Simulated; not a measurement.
## The valence band of Ce as photoemission sees it

Aim: the valence spectrum of Ce from He I to hard X-rays, and which orbitals make each feature.

Main program and level: unnamed code; DFT, PBE, plane-wave PAW, default files, scalar-relativistic, in the first sound run; inputs show where later runs differ.

Report form: the programs' logs are mostly left out.

In doubt: a part-filled 4f shell, where there is one, can sit in one of many states, so energies may not be the lowest and differences between runs may mislead; derivatives with an open 4f shell can jump between states, which bears on forces and vibrations.

### Step 1. The starting structure

It takes space group Fm-3m (No. 225, cubic). Conventional cell: a = 5.161 Å, b = 5.161 Å, c = 5.161 Å, α = 90.00°, β = 90.00°, γ = 90.00°. Nearest to Ce lie 12 Ce at 3.65 Å.

Coordinates:

```cif
data_structure
_symmetry_space_group_name_H-M 'P 1'
_symmetry_Int_Tables_number 1
_cell_length_a 3.6495
_cell_length_b 3.6495
_cell_length_c 3.6495
_cell_angle_alpha 60.000
_cell_angle_beta 60.000
_cell_angle_gamma 60.000
_cell_volume 34.37
loop_
_atom_site_label
_atom_site_type_symbol
_atom_site_fract_x
_atom_site_fract_y
_atom_site_fract_z
_atom_site_occupancy
Ce1 Ce 0.00000 0.00000 0.00000 1
```

### Step 2. Self-consistent run, DOS and bands

First the ground state, then the DOS by atom and shell, which the cross sections turn into spectra. The DOS is taken on a denser mesh than the density.

Contents of input.yaml:

```yaml
crystal:
  lattice:
    - [0.0, 2.5806, 2.5806]
    - [2.5806, 0.0, 2.5806]
    - [2.5806, 2.5806, 0.0]
  atoms:
    - { symbol: Ce, position: [0.0, 0.0, 0.0], spin: 1.0 }
magnetization:
  spin_polarized: true
kpoints:
  mp_grid: { grid: [14, 14, 14] }
  band_path:
    path:
      - [[0.0, 0.0, 0.0], [0.5, 0.0, 0.5], [0.625, 0.25, 0.625]]
      - [[0.375, 0.375, 0.75], [0.0, 0.0, 0.0], [0.5, 0.5, 0.5], [0.5, 0.25, 0.75], [0.5, 0.0, 0.5]]
    npoints: 15
scf:
  occupations: { method: fermi_dirac, width: 0.05 }
  n_extra_bands: 8
hamiltonian:
  xc: pbe
  pseudopotentials: { kind: paw }
output:
  forces: true
  stress: true
  dos:
    projected: true
    de: 0.05
    e_range: [-28, 12]
    nscf_kmesh: { grid: [24, 24, 24] }
  fatbands: true
  write_density: true
  write_potential: true
  elf: true
  volumetric_format: npy
```

Run with:

```sh
> dft run input.yaml --threads 2 --pin off --max-ram 4096MiB --backend cpu --events-out ev --progress --plain --runs-dir out
```

Wall time 12 s (2 threads of Arm Neoverse V2, shared host); peak memory 0.42 GiB.

Numbers from this step:

```
free energy                                    : -6575.4270 eV
energy at zero smearing                        : -6575.4066 eV
smearing term TS                               : 0.04084 eV
Fermi energy                                   : 12.22 eV
magnetization                                  : 0.7946 μB
absolute magnetization                         : 0.7946 μB
site moments                                   : 0.7045 μB
symmetry operations                            : 48
pressure                                       : -4.932 GPa
zero of energy                                 : Fermi level
share of occupied states in no projected shell : 0.0013 of the occupied states in the window
DOS at the Fermi level                         : 4.527 states/eV/cell
```

Electronic bands along the path, in eV, zero at the Fermi level; # counts the bands kept:

```csv
point,up #2,up #3,up #4,up #5,down #1,down #2,down #3,down #4
Γ,-0.28,0.11,0.11,0.11,-3.17,0.28,0.59,0.59
0.47 of the way,-0.73,-0.05,0.23,0.23,-1.49,-0.39,0.38,0.67
X,-1.49,0.25,0.31,0.33,-1.92,-1.26,0.59,0.62
0.53 of the way,-1.18,0.23,0.30,0.31,-1.67,-0.95,0.59,0.60
U,-0.41,0.17,0.25,0.30,-1.24,-0.18,0.54,0.58
jump to K,-0.41,0.17,0.25,0.30,-1.24,-0.18,0.54,0.58
0.47 of the way,-0.41,-0.17,0.24,0.29,-0.85,0.00,0.23,0.62
Γ,-0.28,0.11,0.11,0.11,-3.17,0.28,0.59,0.59
0.47 of the way,-0.32,0.01,0.19,0.19,-1.91,0.15,0.47,0.64
L,-0.17,0.24,0.24,0.25,-1.61,0.30,0.56,0.56
0.53 of the way,-0.59,0.19,0.20,0.28,-0.49,-0.32,0.49,0.54
W,-0.06,-0.06,0.11,0.34,-0.74,0.27,0.27,0.38
0.47 of the way,-0.94,0.20,0.25,0.31,-1.38,-0.70,0.54,0.56
X,-1.49,0.25,0.31,0.33,-1.92,-1.26,0.59,0.62
```

Of the projections kept (Ce s, Ce d, Ce f, not projected), the largest for each band there; the rest of the weight can lie on other orbitals:

```csv
point,up #2,up #3,up #4,up #5,down #1,down #2,down #3,down #4
Γ,Ce f 0.99,Ce f 1.00,Ce f 1.00,Ce f 1.00,Ce s 1.00,Ce f 0.99,Ce f 1.00,Ce f 1.00
X,Ce d 1.00,Ce f 0.99,Ce f 1.00,Ce f 1.00,Ce d 0.94,Ce d 1.00,Ce f 1.00,Ce f 0.99
U,Ce d 0.88,Ce f 0.93,Ce f 0.90,Ce f 0.99,Ce d 0.90,Ce d 0.89,Ce f 0.92,Ce f 0.99
K,Ce d 0.88,Ce f 0.93,Ce f 0.90,Ce f 0.99,Ce d 0.90,Ce d 0.89,Ce f 0.92,Ce f 0.99
Γ,Ce f 0.99,Ce f 1.00,Ce f 1.00,Ce f 1.00,Ce s 1.00,Ce f 0.99,Ce f 1.00,Ce f 1.00
L,Ce f 0.99,Ce f 1.00,Ce f 1.00,Ce f 0.98,Ce d 0.81,Ce f 0.98,Ce f 1.00,Ce f 1.00
```

The DOS has structure finer than the step of the table below, so its rows give means over 1 eV, whole bins alone (the curve runs from -19.7 to 0.575 eV). Peaks (eV: height): total -17.0: 7.23, 0.4: 20.0; Ce 4f 0.4: 18.9; Ce 5d -0.9: 1.69, -0.4: 1.45, 0.0: 1.39; Ce 6s -17.6: 0.0781, -1.3: 0.410, 0.0: 0.161; Ce 6p* 0.0: 0.0734, 0.3: 0.0828.

* holds the states left over by the projection beside any projected weight of its own. Table of DOS by E, zero at the Fermi level; means over each step; values in states/eV/cell:

```csv
E (eV),total,Ce 4f,Ce 5d,Ce 6s,Ce 6p*,Ce 5p
-19,0,0,0,0,0,0
-18,1.94,9.7e-4,0.0470,0.0354,0,1.86
-17,4.05,0.00206,0.0473,0.0162,0,3.99
-16,0.00399,0,1.7e-6,0,0,0.00398
-15,0,0,0,0,0,0
-14,0,0,0,0,0,0
-13,0,0,0,0,0,0
-12,0,0,0,0,0,0
-11,0,0,0,0,0,0
-10,0,0,0,0,0,0
-9,0,0,0,0,0,0
-8,0,0,0,0,0,0
-7,0,0,0,0,0,0
-6,0,0,0,0,0,0
-5,0,0,0,0,0,0
-4,0,0,0,1.0e-6,0,0
-3,0.0484,0,7.3e-4,0.0465,0.00109,0
-2,0.440,0.00679,0.227,0.196,0.0101,0
-1,1.92,0.217,1.40,0.264,0.0353,0
0,7.77,6.51,1.09,0.109,0.0599,0
```

Simulated valence spectra by photon energy, shown to 13 eV, since a deeper line would dwarf them at some energies; the 100 % can be that line's tail at the edge; this run's widths, added to any smearing of the DOS itself: Gaussian 0.3 eV, Lorentzian 0.1 eV plus 0.08 an eV of depth. The intensity by binding energy, zero at the Fermi level; values in % of the maximum within 13 eV:

```csv
binding energy (eV),21.2 eV,60 eV,250 eV,1486.7 eV,8047.8 eV
-1.0,1.48,1.15,1.04,1.71,3.82
-0.5,3.77,3.67,3.52,4.31,6.07
0.0,53.1,73.1,74.4,70.2,51.1
0.5,90.5,63.6,57.5,77.8,79.6
1.0,98.8,30.4,18.5,59.8,99.0
1.5,56.8,14.1,6.61,33.6,74.8
2.0,13.6,3.57,1.74,9.42,30.6
2.5,2.99,1.11,0.695,3.23,15.8
3.0,1.32,0.603,0.405,1.89,9.77
3.5,0.766,0.386,0.262,1.27,6.06
4.0,0.511,0.294,0.199,1.09,5.34
4.5,0.368,0.248,0.166,1.04,5.38
5.0,0.278,0.221,0.147,1.04,5.62
5.5,0.218,0.207,0.135,1.07,5.97
6.0,0.176,0.200,0.129,1.13,6.42
6.5,0.145,0.199,0.126,1.20,6.96
7.0,0.121,0.203,0.127,1.29,7.60
7.5,0.103,0.211,0.130,1.41,8.35
8.0,0.0889,0.223,0.136,1.54,9.24
8.5,0.0774,0.239,0.145,1.71,10.3
9.0,0.0680,0.261,0.156,1.91,11.5
9.5,0.0602,0.288,0.171,2.15,13.0
10.0,0.0537,0.322,0.190,2.44,14.9
10.5,0.0481,0.365,0.215,2.80,17.1
11.0,0.0434,0.419,0.246,3.25,19.9
11.5,-,0.489,0.286,3.83,23.5
12.0,-,0.580,0.338,4.58,28.1
12.5,-,0.702,0.408,5.57,34.3
```

Maxima picked by a test of local sharpness, so broad peaks and shoulders can be missing; peaks within 0.45 eV of a curve's cut are left out. Valence peaks, by row:

```csv
photon energy (eV),binding energy (eV),height (% of the maximum within 13 eV),main shell,its share (%)
21.2,0.95,100,Ce 5d,98.41
60,17.2,23.15,Ce 5p,97.94
60,0.2,100,Ce 4f,86.66
250,17.2,13.35,Ce 5p,98.65
250,0.15,100,Ce 4f,97.33
1487,17.2,186.9,Ce 5p,99.32
1487,0.2,100,Ce 4f,61.71
8048,17.2,1153,Ce 5p,99.72
8048,1.05,100,Ce 5d,65.82
```

Spin density in the ac plane of the conventional cell at fractional y = 0.000, with atoms of Ce within 0.2 Å of it.

Ten even steps from '_' (0.03 × 1e-1 e/Å³) to '@' (8.76 × 1e-1 e/Å³), each cell a mean:
```
##::____________________..++
..________________________..
____________________________
____________________________
____________________________
____________::--..__________
__________..##@@--__________
__________..++##::__________
____________....____________
____________________________
____________________________
____________________________
--..______________________::
@@--____________________..##
```
Columns run along a (5.2 Å), rows up along c (5.2 Å), edges of the conventional cell, whose origin can differ from the input's. Atoms in or near the plane, at fractional coordinates: Ce at (0.00, 0.00), Ce at (0.50, 0.50).

Valence density in the ac plane of the conventional cell at fractional y = 0.000, with atoms of Ce within 0.2 Å of it. It is the smooth field of the valence electrons, not physical close to the nuclei.

Ten even steps from '0' (-2.2 e/Å³) to '9' (2.2 e/Å³), each cell a mean:
```
49855555555696
98655555555679
76555555555566
55555555555555
55555688755555
55556899975555
55557940985555
55556964985555
55556799865555
55555667655555
55555555555555
87555555555568
99755555555689
09855555555794
```
Columns run along a (5.2 Å), rows up along c (5.2 Å), edges of the conventional cell, whose origin can differ from the input's. Atoms in or near the plane, at fractional coordinates: Ce at (0.00, 0.00), Ce at (0.50, 0.50).

Electrostatic potential energy in the ac plane of the conventional cell at fractional y = 0.000, with atoms of Ce within 0.2 Å of it. With pseudopotentials it is smooth inside the atoms' cores, unlike the true potential.

Ten even steps from '0' (-53 eV) to '9' (16 eV), each cell a mean:
```
01589999998630
24689999999753
67899999999876
89999888899998
99998654579999
99997411358999
99986200148999
99986300158999
99997532468999
99998766789999
88999988999988
45799999999865
13589999999741
01489999998620
```
Columns run along a (5.2 Å; values clipped at the 3rd and 97th percentile), rows up along c (5.2 Å), edges of the conventional cell, whose origin can differ from the input's. Atoms in or near the plane, at fractional coordinates: Ce at (0.00, 0.00), Ce at (0.50, 0.50).

Recipe: projected DOS times atomic cross section and asymmetry factor (linear light, 0° from the polarisation), occupied states only, Fermi edge at 300 K, a Lorentzian width of 0.1 eV growing by 0.08 eV per eV of binding energy, and a resolution of 0.3 eV. Curves are cut 10 eV under the photon energy, above any shell that the free atom's threshold puts out of reach, or at the lower edge of the window: 11.2 eV at 21.2 eV, 19.8 eV at 60 eV, 19.8 eV at 250 eV, 19.8 eV at 1486.7 eV and 19.8 eV at 8047.8 eV. A star in tables and legends marks shells that hold the states left over by the projection (0.1 % of the filled ones), a stand-in for orbitals that the files don't project on. Matrix elements of the solid and inelastic losses aren't modelled, nor non-dipole terms, which matter above 3 keV.

Share of each shell in the spectrum's area (%), by photon energy:

| shell | 21.2 eV | 60 eV | 250 eV | 1486.7 eV | 8047.8 eV |
| --- | --- | --- | --- | --- | --- |
| Ce 6s | 0.2 | 0.6 | 0.7 | 0.9 | 1.8 |
| Ce 5p | 0.0 | 39.6 | 30.9 | 79.6 | 94.6 |
| Ce 5d | 95.8 | 17.6 | 4.8 | 12.1 | 3.3 |
| Ce 4f | 3.9 | 42.2 | 63.6 | 7.4 | 0.3 |

Cross sections used, in Mb an electron:

```csv
shell,21.2 eV,60 eV,250 eV,1486.7 eV,8047.8 eV
Ce 6s,0.021,0.016,0.0028,1.6e-4,6.6e-6
Ce 5p,-,0.17,0.020,0.0016,4.3e-5
Ce 5d,3.6,0.11,0.0099,6.8e-4,4.7e-6
Ce 4f,0.19,1.2,0.24,0.0011,1.0e-6
```

At this lattice the functional leaves a pressure of -4.9 GPa, which narrows the bands against the functional's own equilibrium. At the Fermi level the DOS is 4.53 states/eV a cell, and on the broadened curves Ce 4f holds 66 % of the total there.

### Step 3. With spin–orbit coupling

This step: DFT, PBE, plane-wave PAW, default files, with spin-orbit coupling.

Spin–orbit coupling splits and shifts levels of heavy atoms, so the bands are solved again with spinors.

Contents of input.yaml:

```yaml
crystal:
  lattice:
    - [0.0, 2.5806, 2.5806]
    - [2.5806, 0.0, 2.5806]
    - [2.5806, 2.5806, 0.0]
  atoms:
    - { symbol: Ce, position: [0.0, 0.0, 0.0], spin: 1.0, spin_axis: [0, 0, 1] }
magnetization:
  noncollinear: true
  spin_orbit: true
kpoints:
  mp_grid: { grid: [14, 14, 14] }
  band_path:
    path:
      - [[0.0, 0.0, 0.0], [0.5, 0.0, 0.5], [0.625, 0.25, 0.625]]
      - [[0.375, 0.375, 0.75], [0.0, 0.0, 0.0], [0.5, 0.5, 0.5], [0.5, 0.25, 0.75], [0.5, 0.0, 0.5]]
    npoints: 15
scf:
  occupations: { method: fermi_dirac, width: 0.05 }
  n_extra_bands: 16
hamiltonian:
  xc: pbe
  pseudopotentials: { kind: paw_fr }
output:
  forces: true
  stress: true
  dos:
    projected: true
    de: 0.05
    e_range: [-28, 12]
    nscf_kmesh: { grid: [24, 24, 24] }
    method: { smearing: { sigma: 0.08, scheme: gaussian } }
  fatbands: true
```

Run time: 3.1 min. Hardware: 2 threads; peak memory 1.1 GiB.

This step gave:

```
free energy                                    : -6581.3331 eV
energy at zero smearing                        : -6581.3116 eV
smearing term TS                               : 0.04307 eV
magnetization                                  : 0.6866 μB
absolute magnetization                         : 0.6919 μB
symmetry operations                            : 8
pressure                                       : -4.884 GPa
share of occupied states in no projected shell : 0.0014 of the occupied states in the window
DOS at the Fermi level                         : 4.686 states/eV/cell
```

Electronic bands along the path, in eV, zero at the Fermi level; # counts the bands kept:

| point | #1 | #2 | #3 | #4 | #5 | #6 | #7 | #8 |
| --- | --- | --- | --- | --- | --- | --- | --- | --- |
| Γ | -3.37 | -3.19 | -0.24 | 0.08 | 0.12 | 0.20 | 0.25 | 0.48 |
| 0.47 of the way | -1.67 | -1.50 | -0.70 | -0.40 | -0.03 | 0.21 | 0.24 | 0.34 |
| X | -2.06 | -1.93 | -1.47 | -1.28 | 0.21 | 0.26 | 0.29 | 0.33 |
| 0.53 of the way | -1.81 | -1.68 | -1.16 | -0.96 | 0.21 | 0.26 | 0.29 | 0.34 |
| U | -1.41 | -1.25 | -0.40 | -0.21 | 0.16 | 0.24 | 0.28 | 0.34 |
| jump to K | -1.41 | -1.25 | -0.40 | -0.21 | 0.17 | 0.23 | 0.27 | 0.35 |
| 0.47 of the way | -1.06 | -0.87 | -0.37 | -0.14 | -0.02 | 0.18 | 0.25 | 0.31 |
| Γ | -3.37 | -3.19 | -0.24 | 0.08 | 0.12 | 0.20 | 0.25 | 0.48 |
| 0.47 of the way | -2.11 | -1.92 | -0.29 | 0.03 | 0.12 | 0.15 | 0.23 | 0.41 |
| L | -1.82 | -1.62 | -0.14 | 0.20 | 0.22 | 0.25 | 0.32 | 0.41 |
| 0.53 of the way | -0.72 | -0.57 | -0.50 | -0.33 | 0.17 | 0.19 | 0.31 | 0.38 |
| W | -0.91 | -0.76 | -0.05 | -0.04 | 0.14 | 0.20 | 0.28 | 0.30 |
| 0.47 of the way | -1.53 | -1.39 | -0.92 | -0.72 | 0.19 | 0.26 | 0.27 | 0.34 |
| X | -2.06 | -1.93 | -1.47 | -1.28 | 0.21 | 0.26 | 0.29 | 0.33 |

Of the projections kept (Ce s, Ce d, Ce f, not projected), the largest for each band there; the rest of the weight can lie on other orbitals:

```
point         #1         #2         #3         #4         #5         #6         #7         #8
    Γ  Ce s 1.00  Ce s 1.00  Ce f 0.99  Ce f 1.00  Ce f 1.00  Ce f 1.00  Ce f 0.99  Ce f 1.00
    X  Ce d 0.94  Ce d 0.94  Ce d 1.00  Ce d 1.00  Ce f 0.99  Ce f 1.00  Ce f 1.00  Ce f 1.00
    U  Ce d 0.88  Ce d 0.90  Ce d 0.88  Ce d 0.88  Ce f 0.95  Ce f 0.91  Ce f 0.97  Ce f 0.96
    K  Ce d 0.88  Ce d 0.90  Ce d 0.88  Ce d 0.88  Ce f 0.95  Ce f 0.92  Ce f 0.96  Ce f 0.97
    Γ  Ce s 1.00  Ce s 1.00  Ce f 0.99  Ce f 1.00  Ce f 1.00  Ce f 1.00  Ce f 0.99  Ce f 1.00
    L  Ce d 0.81  Ce d 0.81  Ce f 0.99  Ce f 0.99  Ce f 1.00  Ce f 0.99  Ce f 0.99  Ce f 1.00
```

Simulated valence spectra by photon energy, shown to 13 eV, since a deeper line would dwarf them at some energies; the 100 % can be that line's tail at the edge; this run's widths, added to any smearing of the DOS itself: Gaussian 0.35 eV, Lorentzian 0.2 eV plus 0.03 an eV of depth. Intensity against binding energy, zero at the Fermi level; values in % of the maximum within 13 eV:

| binding energy (eV) | 21.2 eV | 150 eV | 1486.7 eV | 9251.7 eV |
| --- | --- | --- | --- | --- |
| -1.0 | 2.30 | 2.09 | 2.57 | 3.44 |
| -0.5 | 6.30 | 7.77 | 8.04 | 7.49 |
| 0.0 | 50.6 | 78.2 | 73.1 | 51.3 |
| 0.5 | 89.4 | 61.7 | 81.2 | 82.9 |
| 1.0 | 99.1 | 19.9 | 60.6 | 99.3 |
| 1.5 | 60.2 | 6.91 | 34.8 | 74.4 |
| 2.0 | 16.1 | 2.02 | 10.3 | 29.8 |
| 2.5 | 3.76 | 0.890 | 3.30 | 13.8 |
| 3.0 | 1.71 | 0.536 | 1.77 | 7.81 |
| 3.5 | 1.01 | 0.357 | 1.08 | 4.03 |
| 4.0 | 0.681 | 0.263 | 0.824 | 3.13 |
| 4.5 | 0.494 | 0.206 | 0.711 | 2.97 |
| 5.0 | 0.376 | 0.169 | 0.653 | 2.99 |
| 5.5 | 0.296 | 0.142 | 0.627 | 3.10 |
| 6.0 | 0.239 | 0.124 | 0.622 | 3.27 |
| 6.5 | 0.198 | 0.111 | 0.634 | 3.51 |
| 7.0 | 0.166 | 0.101 | 0.660 | 3.80 |
| 7.5 | 0.141 | 0.0948 | 0.699 | 4.16 |
| 8.0 | 0.122 | 0.0908 | 0.752 | 4.60 |
| 8.5 | 0.106 | 0.0889 | 0.820 | 5.12 |
| 9.0 | 0.0935 | 0.0890 | 0.906 | 5.75 |
| 9.5 | 0.0829 | 0.0911 | 1.01 | 6.52 |
| 10.0 | 0.0739 | 0.0954 | 1.15 | 7.48 |
| 10.5 | 0.0664 | 0.102 | 1.32 | 8.68 |
| 11.0 | 0.0600 | 0.112 | 1.54 | 10.2 |
| 11.5 | - | 0.127 | 1.84 | 12.2 |
| 12.0 | - | 0.147 | 2.23 | 14.9 |
| 12.5 | - | 0.176 | 2.78 | 18.6 |

Spectra as before, but with a recipe of its own (widths, and in some runs the light), which changes peak heights and what is resolved: Gaussian 0.35 eV, Lorentzian 0.2 eV plus 0.03 times the binding energy, linear light, analyser at 54.7°, Fermi edge at 300 K; some photon energies differ too.

Side by side:

| quantity | this run | base run | difference |
| --- | --- | --- | --- |
| DOS at the Fermi level (states/eV/cell) | 4.6865 | 4.5272 | 0.159 |

### Step 4. With a Hubbard U

This step: DFT, PBE+U, plane-wave PAW, default files, scalar-relativistic.

Semilocal functionals spread d and f electrons too much; a Hubbard U localises them.

Contents of input.yaml:

```yaml
crystal:
  lattice:
    - [0.0, 2.5806, 2.5806]
    - [2.5806, 0.0, 2.5806]
    - [2.5806, 2.5806, 0.0]
  atoms:
    - { symbol: Ce, position: [0.0, 0.0, 0.0], spin: 1.0 }
magnetization:
  spin_polarized: true
kpoints:
  mp_grid: { grid: [14, 14, 14] }
  band_path:
    path:
      - [[0.0, 0.0, 0.0], [0.5, 0.0, 0.5], [0.625, 0.25, 0.625]]
      - [[0.375, 0.375, 0.75], [0.0, 0.0, 0.0], [0.5, 0.5, 0.5], [0.5, 0.25, 0.75], [0.5, 0.0, 0.5]]
    npoints: 15
scf:
  occupations: { method: fermi_dirac, width: 0.05 }
  n_extra_bands: 8
hamiltonian:
  xc: pbe
  pseudopotentials: { kind: paw }
  hubbard: [{ species: Ce, l: f, u_eff: 5 }]
output:
  forces: true
  stress: true
  dos:
    projected: true
    de: 0.05
    e_range: [-28, 12]
    nscf_kmesh: { grid: [24, 24, 24] }
  fatbands: true
```

It took 37 s on 2 threads; peak memory 0.89 GiB; 70 s of CPU time.

This step gave:

```yaml
free_energy: -6574.8339 eV
energy_at_zero_smearing: -6574.8271 eV
smearing_term_ts: 0.01350 eV
fermi_energy: 12.44 eV
magnetization: 1.233 μB
absolute_magnetization: 1.237 μB
site_moments: 1.129 μB
symmetry_operations: 16
pressure: 2.336 GPa
share_of_occupied_states_in_no_projected_shell: 0.001 of the occupied states in the window
dos_at_the_fermi_level: 1.648 states/eV/cell
```

Electronic bands along the path, in eV, zero at the Fermi level; # counts the bands kept:

```
          point  up #2  up #3  up #4  up #5  down #1  down #2  down #3  down #4
              Γ  -2.26   1.28   1.28   1.38    -3.34     1.43     1.71     1.71
0.47 of the way  -1.90  -0.43   1.41   2.21    -1.65    -0.34     1.63     2.66
              X  -2.28  -1.64   2.66   2.68    -2.14    -1.54     3.15     3.22
0.53 of the way  -2.01  -1.31   2.47   2.63    -1.87    -1.20     2.88     3.16
              U  -1.53  -0.53   1.72   2.52    -1.40    -0.38     2.06     3.01
      jump to K  -1.57  -0.56   1.75   2.53    -1.28    -0.24     2.04     3.03
0.47 of the way  -1.21   0.07   0.78   2.07    -0.95     0.31     1.11     2.28
              Γ  -2.26   1.28   1.28   1.38    -3.34     1.43     1.71     1.71
0.47 of the way  -2.34   0.52   1.58   1.59    -2.06     0.80     1.78     1.96
              L  -2.05   1.07   1.14   2.19    -1.77     1.28     1.47     2.54
0.53 of the way  -0.83  -0.38   1.17   2.06    -0.57    -0.18     1.42     2.41
              W  -1.04   0.36   0.36   1.87    -0.84     0.52     0.67     2.25
0.47 of the way  -1.71  -1.03   2.08   2.43    -1.56    -0.92     2.42     2.92
              X  -2.28  -1.64   2.66   2.68    -2.14    -1.54     3.15     3.22
```

Of the projections kept (Ce s, Ce d, Ce f, not projected), the largest for each band there; the rest of the weight can lie on other orbitals:

```
point      up #2      up #3      up #4      up #5    down #1    down #2    down #3             down #4
    Γ  Ce f 1.00  Ce d 1.00  Ce d 1.00  Ce d 1.00  Ce s 1.00  Ce d 1.00  Ce d 1.00           Ce d 1.00
    X  Ce d 0.94  Ce d 1.00  Ce f 0.94  Ce f 0.99  Ce d 0.94  Ce d 1.00  Ce f 0.88           Ce f 0.99
    U  Ce d 0.94  Ce d 0.95  Ce d 0.72  Ce f 0.97  Ce d 0.95  Ce d 0.95  Ce d 0.73           Ce f 0.76
    K  Ce d 0.94  Ce d 0.95  Ce d 0.75  Ce f 0.89  Ce d 0.94  Ce d 0.95  Ce d 0.76           Ce f 0.80
    Γ  Ce f 1.00  Ce d 1.00  Ce d 1.00  Ce d 1.00  Ce s 1.00  Ce d 1.00  Ce d 1.00           Ce d 1.00
    L  Ce d 0.81  Ce d 1.00  Ce d 1.00  Ce f 0.52  Ce d 0.81  Ce d 1.00  Ce d 1.00  not projected 0.59
```

The two runs compared:

| quantity | this run | base run | difference |
| --- | --- | --- | --- |
| DOS at the Fermi level (states/eV/cell) | 1.6476 | 4.5272 | -2.88 |

Of the bands kept, 2 cross the Fermi level on this path, both spins counted.

[end of part 1 of 2]

[Logs are printed without paths, hosts, clocks, repeated set-up lines and the standing remarks that a program may print on its own settings, such as how far it seeks lower states.]

[Hosts, paths, dates, database ids (printed as entryN), source tags and the programs' standing remarks are cut or masked in the printed files.]

[Maps of the electrostatic potential energy from the program leave out the sawtooth potential of an applied field or a dipole correction, so their vacuum need not be flat; work functions include it.]

[Peak lists hold at most the 14 tallest peaks of each spectrum; further lines can be left out.]
